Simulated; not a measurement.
# Where H_O puts its levels in the gap of Na2WO4 (Fd-3m), part 2 of 2

Charge states of H_O in Na2WO4 (Fd-3m), set against the band edges. Model: a cell of 56 host atoms with 1 O taken out and 1 H put in.

Place-levels on PBEsol runs: charge-transition levels and formation energies with image-charge correction and potential alignment at the atomic sites.

So far. Step 3 (place-levels, PBEsol): Under PBEsol the gap is 4.98 eV, (+2/+1) 0.00 (with band filling), (+1/0) 3.60, (0/−1) 4.28 eV.

**4. The same at the relaxations' own k-points**

The relaxations' own energies give the levels at their sampling, for comparison.

Input file levels.relax_mesh.yaml:

```yaml
host:
  run: host.relax.run
  levels_from: { run: edges.relax.run }
states: [qm1.relax.run, q0_M1.relax.run, qp1.relax.run, qp2_M1.relax.run]
chemical_potentials:
  O:
    energy: -558.282649
    dataset: "<sha256 of the dataset>"
  H:
    energy: -15.609288
    dataset: "<sha256 of the dataset>"
```

Command:

```console
$ dft place-levels levels.relax_mesh.yaml -- --threads 4 --pin off --max-ram 7536MiB
```

Numbers of over 12 decimals in the logs are rounded to 6 here.

Output:

```text
[...]
(+1/0) 3.611 eV above the valence edge, 1.368 eV under the conduction edge
(0/-1) 4.286 eV above the valence edge, 0.693 eV under the conduction edge
formation energy of charge +2: +1.813 eV with the Fermi level at the valence edge
formation energy of charge +1: +1.813 eV with the Fermi level at the valence edge
formation energy of charge 0: +5.424 eV with the Fermi level at the valence edge
formation energy of charge -1: +9.709 eV with the Fermi level at the valence edge
  edges by pbesol of host.levels_from (edges.relax.run), its mesh sampled to repeats of 32.21 Å (the valence edge +0.048 eV and the conduction edge -0.282 eV from those of the host's own run), gap 4.979 eV; the host is sampled to repeats of 12.88 Å
[... the lines on each state left out ...]
```

The job ended after 0.18 s (4 threads of Arm Neoverse V1, shared host).

Levels between neighbouring charges, in eV above the valence top:

```csv
,gap (eV),(+2/+1),(+1/0),(0/−1)
"one point at (¼, ¼, ¼)",4.98,0.00,3.61,4.29
a 2×2×2 shifted mesh,4.98,0.00,3.60,4.28
```

Going from one point at (¼, ¼, ¼) to a 2×2×2 shifted mesh moves the levels that carry no band-filling term by up to 0.01 eV and formation energies against the elements by up to 0.01 eV; band-filling terms, which differ between samplings, are in these energies.

**5. Placing the levels, r2SCAN**

r2SCAN on the same structure is run to see how far the result rests on the functional, though not on the errors that semilocal functionals share; the sampling changes too, to one point at (¼, ¼, ¼), so differences hold both changes.

Input file qm1.r2scan/input.yaml:

```yaml
crystal:
  checkpoint: "../qm1.relax.run"
  host: checkpoint
total_charge: -1
basis:
  ecutwfc: 500
  xc_grid: 2
hamiltonian:
  xc: r2scan
kpoints:
  mp_grid: { grid: [1, 1, 1], shift: [0.25, 0.25, 0.25] }
scf:
  occupations: { method: fermi_dirac, width: 0.01 }
  max_iter: 60
output:
  forces: true
  eigenvalues: true
  charged_corrections:
    epsilon: 2.87
    static_epsilon: 6.09
    defect_position: [0.386712, 0.386712, 0.386712]
  eigenstates: { localisation: true }
  populations: true
  band_densities: [{ bands: [v1, v1] }, { bands: [c1, c1] }]
  write_density: true
  write_potential: true
  volumetric_format: npy
checkpoint:
  write: "../qm1.r2scan.run"
  compress: false
  write_wavefunctions: false
  write_every: 100000
```

Elapsed: 36 s, on 4 threads; peak memory 1.9 GiB.

Input file levels.r2scan.yaml:

```yaml
host:
  run: host.r2scan.run
  levels_from: { run: edges.r2scan.run }
states: [qm1.r2scan.run, q0_M1.r2scan.run, qp1.r2scan.run, qp2_M1.r2scan.run]
geometry_from:
  qm1.r2scan.run: qm1.relax.run
  q0_M1.r2scan.run: q0_M1.relax.run
  qp1.r2scan.run: qp1.relax.run
  qp2_M1.r2scan.run: qp2_M1.relax.run
  host.r2scan.run: host.relax.run
chemical_potentials:
  O:
    energy: -565.983079
    dataset: "<sha256 of the dataset>"
  H:
    energy: -15.945667
    dataset: "<sha256 of the dataset>"
```

Command:

```console
$ dft place-levels levels.r2scan.yaml -- --threads 4 --pin off --max-ram 7536MiB
```

Output:

```text
[...]
(+1/0) 3.802 eV above the valence edge, 1.871 eV under the conduction edge
(0/-1) 4.846 eV above the valence edge, 0.827 eV under the conduction edge
formation energy of charge +2: +1.731 eV with the Fermi level at the valence edge
formation energy of charge +1: +1.731 eV with the Fermi level at the valence edge
formation energy of charge 0: +5.533 eV with the Fermi level at the valence edge
formation energy of charge -1: +10.378 eV with the Fermi level at the valence edge
  edges by r2scan of host.levels_from (edges.r2scan.run), its mesh sampled to repeats of 32.21 Å (the valence edge +0.048 eV and the conduction edge -0.048 eV from those of the host's own run), gap 5.673 eV; the host is sampled to repeats of 12.88 Å
[... the lines on each state left out ...]
```

It took 0.37 s on 4 threads.

Under r2SCAN the gap is 5.67 eV, (+2/+1) 0.00 (with band filling), (+1/0) 3.80, (0/−1) 4.85 eV.

**6. Cost and result**

Levels between neighbouring charges, in eV above each run's own valence top:

```csv
,gap (eV),(+2/+1),(+1/0),(0/−1),CPU time a state at this stage (restarts are quicker than cold starts)
"PBEsol, 2×2×2 shifted mesh",4.98,0.00,3.60,4.28,6.9 min
"r2SCAN on PBEsol structures, (¼, ¼, ¼)",5.67,0.00,3.80,4.85,5.5 min
```

**7. Summary of results**

| Quantity | Value |
| --- | --- |
| gap of the host | 4.98 eV (PBEsol) |
| level (plus 2/plus 1) | 0.00 eV above the valence top (-0.65 eV above the valence top without the band-filling term) |
| level (plus 1/0) | 3.60 eV above the valence top |
| level (0/minus 1) | 4.28 eV above the valence top |
| lowest of the charges placed, just above the valence top (0.02 eV) | +1 |
| lowest of the charges placed, just below the conduction bottom (0.02 eV) | −1 |
| lowest formation energy at mid-gap of the charges run, elemental references | 4.31 eV |

Of the charges placed (−1, 0, +1 and +2), the lowest changes at 3.60 eV (+1/0) and 4.28 eV (0/−1) above the valence top, in a gap of 4.98 eV. Charges below −1 were not placed, so these runs say nothing of levels that involve them. States placed: +2 at 1 μB; +1 at 0 μB; 0 at 1 μB; −1 at 0 μB. Other spin states or structures, where not listed, weren't placed. The program finds carriers beyond a band edge of the host and adds a band-filling term at charge +2 (-0.65 eV); steps to such a charge show no bound level, and a defect level inside a band would be read the same way. At charge −1 the atom put in ends up to 1.7 Å from its starting place, so the name tells the start alone and the levels can join different sites. H is taken at its element; compounds, which aren't counted here, bound the chemical potentials and would shift these formation energies. Going from one point at (¼, ¼, ¼) to a 2×2×2 shifted mesh moves the levels that carry no band-filling term by up to 0.01 eV and formation energies against the elements by up to 0.01 eV; band-filling terms, which differ between samplings, are in these energies. The program doubts the alignment of potentials for at least one state, a sign that the cell is small. Keep in mind: PBEsol makes the gap too small and tends to spread out bound carriers; where a gas molecule sets a chemical potential or the host's formation energy, its binding is uncorrected; spin–orbit coupling, which can matter with heavy atoms, is left out; force components of up to 0.22 eV/Å remain in a run at the final settings.

[Logs are printed without paths, hosts, clocks, repeated set-up lines and the standing remarks that a program may print on its own settings, such as how far it seeks lower states.]

[Hosts, paths, dates, database ids (printed as entryN), source tags and the programs' standing remarks are cut or masked in the printed files.]

[Where a table of states has a column of steps, it counts the stored structures, which are thinned; the runs took as many ionic steps or more.]

[A defect's name tells the site on which it was built; relaxed atoms can leave that site.]

[For some hosts the program warned that the k-mesh of the response run may be too coarse for force constants and the static dielectric constant; such warnings are not shown here.]
